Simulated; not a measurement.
# Cost against accuracy in the optics of GeSe (model structure), part 2 of 2

How far do the settings move the optical read-outs of GeSe (model structure)? The cell was made here by substitution or stacking, whether or not such a phase is known.

DFT, PBE, plane-wave PAW, default files, scalar-relativistic, independent-particle optical response without local fields.

So far. Step 4 (Spin-orbit coupling): The static polarisability goes from 9.19 to 9.23 Å, the least direct gap goes from 1.20 to 1.19 eV, the onset goes from 1.20 to 1.19 eV and the strongest peak goes from 2.27 to 2.29 eV, at 7.7 times the base run's time. Step 5 (Functional PBEsol): The static polarisability goes from 9.19 to 9.61 Å, the least direct gap goes from 1.20 to 1.17 eV, the onset goes from 1.20 to 1.17 eV and the strongest peak goes from 2.27 to 2.22 eV, at about the same cost.

### 7. Line width, 0.2 eV

Only the lines' width or shape changes, not the transitions.

The input, input.yaml:

```yaml
crystal:
  lattice:
    - [4.2799981158, 0.0, 0.0]
    - [0.0, 3.9731771839, 0.0]
    - [0.0, 0.0, 17.6]
  atoms:
    - { symbol: Se, position: [0.1084346514, 0.0, 0.4260910677] }
    - { symbol: Se, position: [0.6084346514, 0.5, 0.5739089323] }
    - { symbol: Ge, position: [0.0215653486, 0.0, 0.5688467425] }
    - { symbol: Ge, position: [0.5215653486, 0.5, 0.4311532575] }
kpoints:
  mp_grid: { grid: [6, 7, 1] }
scf:
  occupations: { method: fixed }
hamiltonian:
  xc: pbe
  pseudopotentials: { kind: paw }
output:
  optics:
    e_range: [0, 15]
    de: 0.05
    sigma: 0.2
    nscf_kmesh: { grid: [12, 12, 1] }
    bands: { spectra_wanted_up_to: 15 }
```

Run with:

```sh
> dft run input.yaml --threads 4 --pin off --max-ram 8192MiB --backend cpu --events-out ev --progress --plain --runs-dir out
```

Numbers of over 12 decimals in the logs are rounded to 6 here.

Log:

```text
[...]
Crystal: 4 atoms, lattice volume = 299.291 Å³
Basis set: ecut = 420 eV, 5853 PW (Γ)
Bands: 36, of which v1, the nominal top of the filled ones, is band 30 counted from 1 (29 counted from 0)
[...]
k-points: 16 of 42 (time reversal used)
[...]
SCF 1 converged in 10 iterations: F = -19528.934140 eV  dr2 = 2.97e-12
[...]
SCF converged after 10 iterations
Free energy (F): -19528.934140 eV
[...]
Fermi energy:    -0.673226 eV
[...]
(head of the table of spectra)
# eps_inf(xx yy zz) = 7.578619 8.031413 3.385696
# eps_inf_bands = all
# eps_inf_summed_bands(xx yy zz) = 7.560134 8.012994 3.367487
# eps_inf_completed(xx yy zz) = 7.578619 8.031413 3.385696
# k_sum = mesh_cells
# eps2_relative_error = 0.0005
# eps_inf_relative_error = 0.0038
# f_sum_n_eff(xx yy zz) = 21.193623 21.213312 21.254642 of n_electrons = 60.000000
# f_sum_n_eff_momentum_only(xx yy zz) = 20.596274 20.627808 20.613028
# n_bands = 97
# n_bands_set_by = photon_energy
# valid_up_to_ev = 20.464877
# evaluated_top_ev = 72.250000
# all_electron_strengths = true
# band_completion = completed
# lanczos_steps = 6
# wanted_up_to_ev = 15.000000
# change_inside_cells = 0.0004 (estimated)
```

The job ended after 63 s (4 threads of Intel Xeon Platinum 8488C (Sapphire Rapids), shared host; peak memory 2 GiB).

Numbers from this step:

- static polarisability along x: 9.214 Å
- onset (0.5 % absorbance, or the direct gap if higher): 1.198 eV
- strongest absorbance peak: 2.401 eV
- peak absorbance: 24.86 %
- least direct gap on the mesh: 1.198 eV
- bands summed: 97
- spectra valid up to: 20.46 eV
- program's estimate of the k-sum error in Im epsilon: 0.05 %
- electrons in the f-sum: 21.19

The absorbance of the free sheet, E ∥ x has structure finer than the step of the table below, so its rows give means over 0.5 eV, whole bins alone (the curve runs from 0 to 15 eV). Peaks (eV: height): base run 2.25: 26.4, 3.65: 17.3, 8.20: 11.4; line width, 0.2 eV 2.40: 24.9, 8.15: 10.7.

The runs together, line E ∥ x. Table of absorbance of the free sheet, E ∥ x by photon energy; means over each step:

```
photon energy (eV)  base run (%)  line width, 0.2 eV (%)
               0.5             0                  7.5e-4
               1.0          1.09                    1.14
               1.5          3.98                    3.97
               2.0          11.3                    11.8
               2.5          24.0                    23.5
               3.0          15.6                    16.0
               3.5          15.0                    14.9
               4.0          12.9                    13.1
               4.5          9.58                    9.66
               5.0          8.54                    8.50
               5.5          6.81                    6.88
               6.0          5.62                    5.65
               6.5          5.82                    5.83
               7.0          5.30                    5.24
               7.5          3.85                    4.21
               8.0          9.72                    9.33
               8.5          9.15                    9.29
               9.0          7.87                    7.84
               9.5          5.79                    5.85
              10.0          5.41                    5.38
              10.5          4.44                    4.48
              11.0          4.64                    4.63
              11.5          4.02                    4.02
              12.0          3.37                    3.35
              12.5          2.83                    2.88
              13.0          2.87                    2.81
              13.5          2.19                    2.21
              14.0          2.12                    2.15
              14.5          2.33                    2.32
```

The static polarisability goes from 9.19 to 9.21 Å, the least direct gap stays at 1.20 eV, the onset stays at 1.20 eV and the strongest peak goes from 2.27 to 2.40 eV, at about the same cost.

### 8. Uniaxial strain, x -4.0 %

How does the response follow a deformation of the cell?

input.yaml: that of step 7 with these lines changed.

```diff
@@ -2,3 +2,3 @@
   lattice:
-    - [4.2799981158, 0.0, 0.0]
+    - [4.1087981912, 0.0, 0.0]
     - [0.0, 3.9731771839, 0.0]
@@ -11,3 +11,3 @@
 kpoints:
-  mp_grid: { grid: [6, 7, 1] }
+  mp_grid: { grid: [7, 7, 1] }
 scf:
@@ -21,3 +21,3 @@
     de: 0.05
-    sigma: 0.2
+    sigma: 0.1
     nscf_kmesh: { grid: [12, 12, 1] }
```

Log:

```text
[...]
Crystal: 4 atoms, lattice volume = 287.320 Å³
Basis set: ecut = 420 eV, 5619 PW (Γ)
Bands: 36, of which v1, the nominal top of the filled ones, is band 30 counted from 1 (29 counted from 0)
[...]
k-points: 16 of 49 (time reversal used)
[...]
SCF 1 converged in 10 iterations: F = -19528.889424 eV  dr2 = 2.32e-12
[...]
SCF converged after 10 iterations
Free energy (F): -19528.889424 eV
[...]
Fermi energy:    -0.320812 eV
[...]
(head of the table of spectra)
# eps_inf(xx yy zz) = 8.079913 9.509009 3.458037
# eps_inf_bands = all
# eps_inf_summed_bands(xx yy zz) = 8.060606 9.489839 3.438998
# eps_inf_completed(xx yy zz) = 8.079913 9.509009 3.458037
# k_sum = mesh_cells
# eps2_relative_error = 0.0010
# eps_inf_relative_error = 0.0038
# f_sum_n_eff(xx yy zz) = 21.181734 21.218489 21.237457 of n_electrons = 60.000000
# f_sum_n_eff_momentum_only(xx yy zz) = 20.555434 20.609024 20.594941
# n_bands = 94
# n_bands_set_by = photon_energy
# valid_up_to_ev = 20.612144
# evaluated_top_ev = 71.300000
# all_electron_strengths = true
# band_completion = completed
# lanczos_steps = 6
# wanted_up_to_ev = 15.000000
# change_inside_cells = 0.0005 (estimated)
```

The job ended after 59 s (4 threads; peak memory 2 GiB).

Numbers from this step:

| Quantity | Value |
| --- | --- |
| static polarisability along x | 9.916 Å |
| onset (0.5 % absorbance, or the direct gap if higher) | 1.139 eV |
| strongest absorbance peak | 2.537 eV |
| peak absorbance | 27.29 % |
| least direct gap on the mesh | 1.139 eV |
| bands summed | 94 |
| spectra valid up to | 20.61 eV |
| program's estimate of the k-sum error in Im epsilon | 0.1 % |
| electrons in the f-sum | 21.18 |

The atoms keep their fractional positions in the strained cell; they aren't relaxed.

The absorbance of the free sheet, E ∥ x has structure finer than the step of the table below, so its rows give means over 0.5 eV, whole bins alone (the curve runs from 0 to 15 eV). Peaks (eV: height): base run 2.25: 26.4, 3.65: 17.3, 8.20: 11.4; uniaxial strain, x -4.0 % 2.55: 27.2, 3.65: 15.3, 8.25: 11.9.

The runs together, line E ∥ x. Absorbance of the free sheet, E ∥ x against photon energy; means over each step:

```
photon energy (eV)  base run (%)  uniaxial strain, x -4.0 % (%)
               0.5             0                              0
               1.0          1.09                           1.97
               1.5          3.98                           3.89
               2.0          11.3                           12.6
               2.5          24.0                           25.4
               3.0          15.6                           14.3
               3.5          15.0                           13.8
               4.0          12.9                           13.1
               4.5          9.58                           9.99
               5.0          8.54                           9.08
               5.5          6.81                           8.56
               6.0          5.62                           6.93
               6.5          5.82                           6.24
               7.0          5.30                           6.62
               7.5          3.85                           4.46
               8.0          9.72                           9.30
               8.5          9.15                           9.75
               9.0          7.87                           8.09
               9.5          5.79                           6.02
              10.0          5.41                           5.59
              10.5          4.44                           4.32
              11.0          4.64                           4.07
              11.5          4.02                           4.15
              12.0          3.37                           3.52
              12.5          2.83                           3.08
              13.0          2.87                           2.88
              13.5          2.19                           2.38
              14.0          2.12                           2.16
              14.5          2.33                           2.15
```

The static polarisability goes from 9.19 to 9.92 Å, the least direct gap goes from 1.20 to 1.14 eV, the onset goes from 1.20 to 1.14 eV and the strongest peak goes from 2.27 to 2.54 eV, at about the same cost.

### 9. Cost and result

Missteps, static runs and runs along another axis are left out of this table.

Times are for 4 threads of Intel Xeon Platinum 8488C (Sapphire Rapids), shared host. Results by setting:

```csv
no.,run,static polarisability along x (Å),strongest absorbance peak (eV),"onset (0.5 % absorbance, or the direct gap if higher) (eV)",time,memory (GiB)
1,spectrum,9.186,2.271,1.198,69 s,2.1
2,spin-orbit coupling,9.234,2.294,1.189,8.8 min,5.9
3,functional PBEsol,9.609,2.218,1.166,59 s,2.0
4,"line width, 0.2 eV",9.214,2.401,1.198,63 s,2.0
5,"uniaxial strain, x -4.0 %",9.916,2.537,1.139,59 s,2.0
```

### 10. Results

* static polarisability along x: 9.19 Å
* onset (0.5 % absorbance, or the direct gap if higher): 1.20 eV
* strongest absorbance peak: 2.27 eV
* peak absorbance: 26.6 %

**Reading.** The static polarisability, missteps apart, moves most in “uniaxial strain, x -4.0 %” (+8 %) and “functional PBEsol” (+5 %). It changes by under 1 % in “spin-orbit coupling” and “line width, 0.2 eV”. Lines 0.1 eV wide carry a tail of absorption under the direct gap, past the threshold already at 1.06 eV. Across the runs of step 9 the static polarisability along x runs from 9.19 Å (spectrum) to 9.92 Å (uniaxial strain, x -4.0 %), while the wall time spans a factor of 9.0. Excitons and phonon-assisted transitions are missing, and so are local fields; PBE gaps are as a rule too small, which pulls the onset down and the polarisability up. In the base run ε includes the program's bounded estimate of what the bands above those summed add. In the base run the cell is 17.6 Å high, and the in-plane polarisability is (ε − 1) times that height over 4π; a run in another cell uses its own height.

[Logs are printed without paths, hosts, clocks, repeated set-up lines and the standing remarks that a program may print on its own settings, such as how far it seeks lower states.]

[Hosts, paths, dates, database ids (printed as entryN), source tags and the programs' standing remarks are cut or masked in the printed files.]
